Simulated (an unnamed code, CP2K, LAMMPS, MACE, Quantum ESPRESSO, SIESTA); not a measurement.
# Amorphous 25SiO2-75TiO2 (mol %) (96 atoms): relaxed, then solved by several programs

What does relaxation change in amorphous 25SiO2-75TiO2 (mol %) (96 atoms), and how far do other programs agree with plane waves on the relaxed cell?

All numbers are calculated, not measured.

## 1. Set-up

The cell holds 96 atoms (8 Si, 24 Ti and 64 O), with edges of 10.80, 10.80 and 10.80 Å. Recipe: 96 atoms (8 Si, 24 Ti, 64 O) placed at random at 3.16 g/cm³, melted at 5000 K for 10 ps at fixed volume with the Morse and Coulomb pair potential with partial charges (Pedone, Malavasi, Menziani, Cormack and Segre, J. Phys. Chem. B 110, 11780 (2006)). Quenched from 5000 K to 300 K at 50 K/ps and fixed volume, held 5 ps, then minimised at fixed cell. Then the atoms were relaxed with MACE MPA-0 medium in the fixed cell. Then the atoms were relaxed with CP2K double zeta, PBE.

## 2. The relaxation

CP2K double zeta (DZVP-MOLOPT-SR, GTH-PBE potentials, 640 Ry; k-points Γ) took 13 geometry steps and reached its thresholds. It started from the geometry that MACE MPA-0 medium had relaxed.

```
                                 before           after
      energy (meV/atom)               0            -1.6
Ti-O bonds under 2.64 Å  115 at 1.920 Å  115 at 1.919 Å
Si-O bonds under 2.08 Å   32 at 1.642 Å   32 at 1.642 Å
```

Atoms moved by 0.03 Å r.m.s. and 0.07 Å at most, with the common shift taken off.

## 3. Structure of the relaxed cell

Density 3.16 g/cm³, 13.12 Å³ an atom.

Pair distribution functions g(r), in bins of 0.2 Å:

```
r (Å)  total   O-O  O-Ti   O-Si  Ti-Ti  Ti-Si  Si-Si
 1.60   1.30  0.00  0.00  11.70   0.00   0.00   0.00
 1.80   2.35  0.00  7.05   0.00   0.00   0.00   0.00
 2.00   0.76  0.00  2.28   0.00   0.00   0.00   0.00
 2.20   0.23  0.00  0.68   0.00   0.00   0.00   0.00
 2.40   0.26  0.36  0.29   0.00   0.00   0.00   0.00
 2.60   0.88  1.94  0.05   0.00   0.00   0.00   0.00
 2.80   1.30  2.73  0.13   0.26   0.00   0.32   0.00
 3.00   1.16  2.23  0.15   0.33   0.39   1.12   1.77
 3.20   0.90  1.19  0.32   0.57   1.38   2.54   1.55
 3.40   1.04  0.72  0.65   1.09   3.30   4.13   0.00
 3.60   0.99  0.60  1.26   1.30   2.30   0.40   0.00
 3.80   1.02  0.66  1.40   1.83   0.72   0.36   0.00
 4.00   1.02  0.73  1.44   1.21   0.22   1.45   0.96
 4.20   1.02  0.68  1.48   1.16   0.79   1.19   0.00
 4.40   1.15  0.54  1.86   1.42   1.09   1.36   0.82
 4.60   0.95  0.70  1.09   1.33   1.00   1.48   0.00
 4.80   1.08  1.25  1.08   0.72   1.06   0.45   0.69
 5.00   1.00  1.31  0.73   0.62   0.84   1.14   0.65
 5.20   1.08  1.39  0.75   0.68   1.22   0.86   2.89
```

Bonds by pair of elements; cutoffs follow the first minimum of g(r), held within bounds set by covalent radii, and pairs that aren't listed don't count as bonded:

```
pair A-B  cutoff (Å)  bonds  mean length (Å)  spread (Å)  shortest (Å)  B about A  A about B
    O-Ti        2.64    115             1.92       0.159          1.75       1.80       4.79
    O-Si        2.08     32             1.64       0.021           1.6        0.5          4
```

How many atoms have how many bonded neighbours:

```
element  mean   2   3  4   5  6
      O  2.30  45  19  0   0  0
     Si     4   0   0  8   0  0
     Ti  4.79   0   0  7  15  2
```

Bond angles, per cent of each kind in bins of 5°:

```
angle (°)  O-Ti-O  Ti-O-Ti  O-Si-O  Si-O-Ti
    65–70     1.4      0.0     0.0      0.0
    70–75     4.5      0.0     0.0      0.0
    75–80     4.0      0.0     0.0      0.0
    80–85     6.8      0.0     0.0      0.0
    85–90     6.3      0.0     0.0      2.8
    90–95     9.5      7.8     0.0      0.0
   95–100    12.2      9.4     2.1      0.0
  100–105    10.4      4.7     8.3      2.8
  105–110     9.5      7.8    45.8      2.8
  110–115     8.1      1.6    27.1      5.6
  115–120    10.4      7.8    16.7      8.3
  120–125     3.6     12.5     0.0      8.3
  125–130     0.4      7.8     0.0     11.1
  130–135     0.0      1.6     0.0     13.9
  135–140     1.8     12.5     0.0      5.6
  140–145     1.8      7.8     0.0      8.3
  145–150     0.4      7.8     0.0      8.3
  150–155     3.1      3.1     0.0      8.3
  155–160     2.2      4.7     0.0      0.0
  160–165     0.9      1.6     0.0      2.8
  165–170     1.4      1.6     0.0      8.3
  170–175     1.4      0.0     0.0      0.0
  175–180     0.0      0.0     0.0      2.8
```

Bond angles (no mean is given where the spread exceeds 20°):

```
  angle  count  mean (°)  spread (°)
 O-Ti-O    222         -           -
Ti-O-Ti     64         -           -
 O-Si-O     48       109         4.3
Si-O-Ti     36       135        19.5
Si-O-Si      2       134         3.7
```

Bond length by coordination (bonds to H left out):

```
element  coordination  atoms  mean bond length (Å)
      O             2     45                  1.78
      O             3     19                  1.99
     Ti             4      7                  1.83
     Ti             5     15                  1.94
     Ti             6      2                  2.02
```

Rings of the network by King's shortest-path rule, up to 12 atoms, one path for each pair of neighbours; H, halogens, alkali and alkaline-earth atoms are left out, and the last column divides by all other atoms, bonded or not:

```
ring size (atoms)  rings  per network atom
                4     11             0.115
                6     15             0.156
                8     35             0.365
               10     41             0.427
               12     33             0.344
```

By these cutoffs 70 % of O atoms have 2, all Si atoms have 4 and 62 % of Ti atoms have 5 bonded neighbours. Rings of 10 atoms are the most common (30 % of those counted); sizes run from 4 to 12, where the search stops.

## 4. The plane-wave reference

Quantum ESPRESSO 7.5: Kohn-Sham DFT, PBE, SSSP efficiency 1.3.0 pseudopotentials, plane waves. Its input for the relaxed cell:

```
&control
  calculation = 'scf'
  pseudo_dir = './pseudo'
  outdir = './tmp'
  disk_io = 'none'
  tprnfor = .true.
  tstress = .true.
/
&system
  ibrav = 0
  nat = 96
  ntyp = 3
  ecutwfc = 60
  ecutrho = 480
  nosym = .true.
  occupations = 'smearing'
  smearing = 'fd'
  degauss = 0.003675
/
&electrons
  conv_thr = 4.8e-07
  electron_maxstep = 100
  mixing_beta = 0.4
  mixing_mode = 'plain'
  diagonalization = 'david'
/
ATOMIC_SPECIES
Si 28.085 Si.upf
Ti 47.867 Ti.upf
O 15.999 O.upf
CELL_PARAMETERS angstrom
10.79900 0.00000 0.00000
0.00000 10.79900 0.00000
0.00000 0.00000 10.79900
ATOMIC_POSITIONS crystal
Si 0.34506 0.64839 0.53541
Si 0.36970 0.74425 0.14064
Si 0.72188 0.70349 0.82758
[... 91 atom lines left out ...]
O 0.97942 0.82835 0.36682
O 0.54542 0.92301 0.48880
K_POINTS gamma
```

Elapsed: 5.9 min, on 4 MPI ranks of Arm Neoverse V2, shared host; peak memory 4.2 GiB.

## 5. All levels at this geometry

CPU times are from a shared host and are rough.

| level | basis or training data | k-points | own r.m.s. force (meV/Å) | difference from the reference (meV/Å) | pressure (GPa) | Kohn-Sham gap (eV) | CPU time | memory (GiB) |
| --- | --- | --- | --- | --- | --- | --- | --- | --- |
| QE, PBE | plane waves, SSSP efficiency, 60/480 Ry | Γ | 48 | - | 1.08 | 2.67 | 23 min | 4.2 |
| SIESTA DZP, PBE | DZP orbitals, shift 0.01 Ry, mesh 400 Ry | Γ | 182 | 166 | 1.62 | 2.51 | - | - |
| MACE MPA-0 medium | trained on PBE(+U) plane-wave data | - | 108 | 111 | 2.38 | - | - | - |

The gap is the spacing of the highest filled and lowest empty Kohn-Sham level on the mesh; a dash marks partly filled levels, a spacing under 0.15 eV or a method without such levels.

## 6. What came out

Relaxation in the fixed cell lowers the energy by 2 meV/atom at its own level and moves atoms by up to 0.07 Å. The reference finds an r.m.s. force of 48 meV/Å there and a pressure of 1.08 GPa, at a geometry that CP2K double zeta made. Forces differ from the reference's by 111 meV/Å (MACE MPA-0 medium) and 166 meV/Å (SIESTA DZP, PBE).

CP2K double zeta is at its own minimum here, so the reference's force is itself a measure of how the two differ. Pressures lie +1.3 GPa (MACE MPA-0 medium) and +0.5 GPa (SIESTA DZP, PBE) from the reference's. The highest filled and lowest empty levels lie 2.67 eV apart in the reference, against 2.51 eV in SIESTA DZP, PBE. By these cutoffs 70 % of O atoms have 2, all Si atoms have 4 and 62 % of Ti atoms have 5 bonded neighbours. Rings of 10 atoms are the most common (30 % of those counted); sizes run from 4 to 12, where the search stops.

**Limits.** The density was set by the recipe and held. One sample of a disordered cell; defect or tail levels can set the gap. Gaps are read on the mesh, which holds the band edges only if they fold onto it, and semilocal functionals tend to put them under measured ones. The quench rate of 50 K/ps is many orders above laboratory rates, so the cell is likely richer in defects and strain than a real sample. The reference samples only Γ, in a cell whose shortest periodic width is 11 Å. The plane-wave runs aren't exact: their cutoffs and mesh weren't converged further here. SIESTA's automatically made basis is far from complete, and its potentials were converted by us (checked for H, C, O, Si, Ge and Ca alone). Where levels are smeared, the DFT runs use Fermi–Dirac occupations at 580 K (0.05 eV), and energies are free energies.

[Logs are printed without paths, hosts, clocks, repeated set-up lines and the standing remarks that a program may print on its own settings, such as how far it seeks lower states.]

[Hosts, paths, dates, database ids (printed as entryN), source tags and the programs' standing remarks are cut or masked in the printed files.]
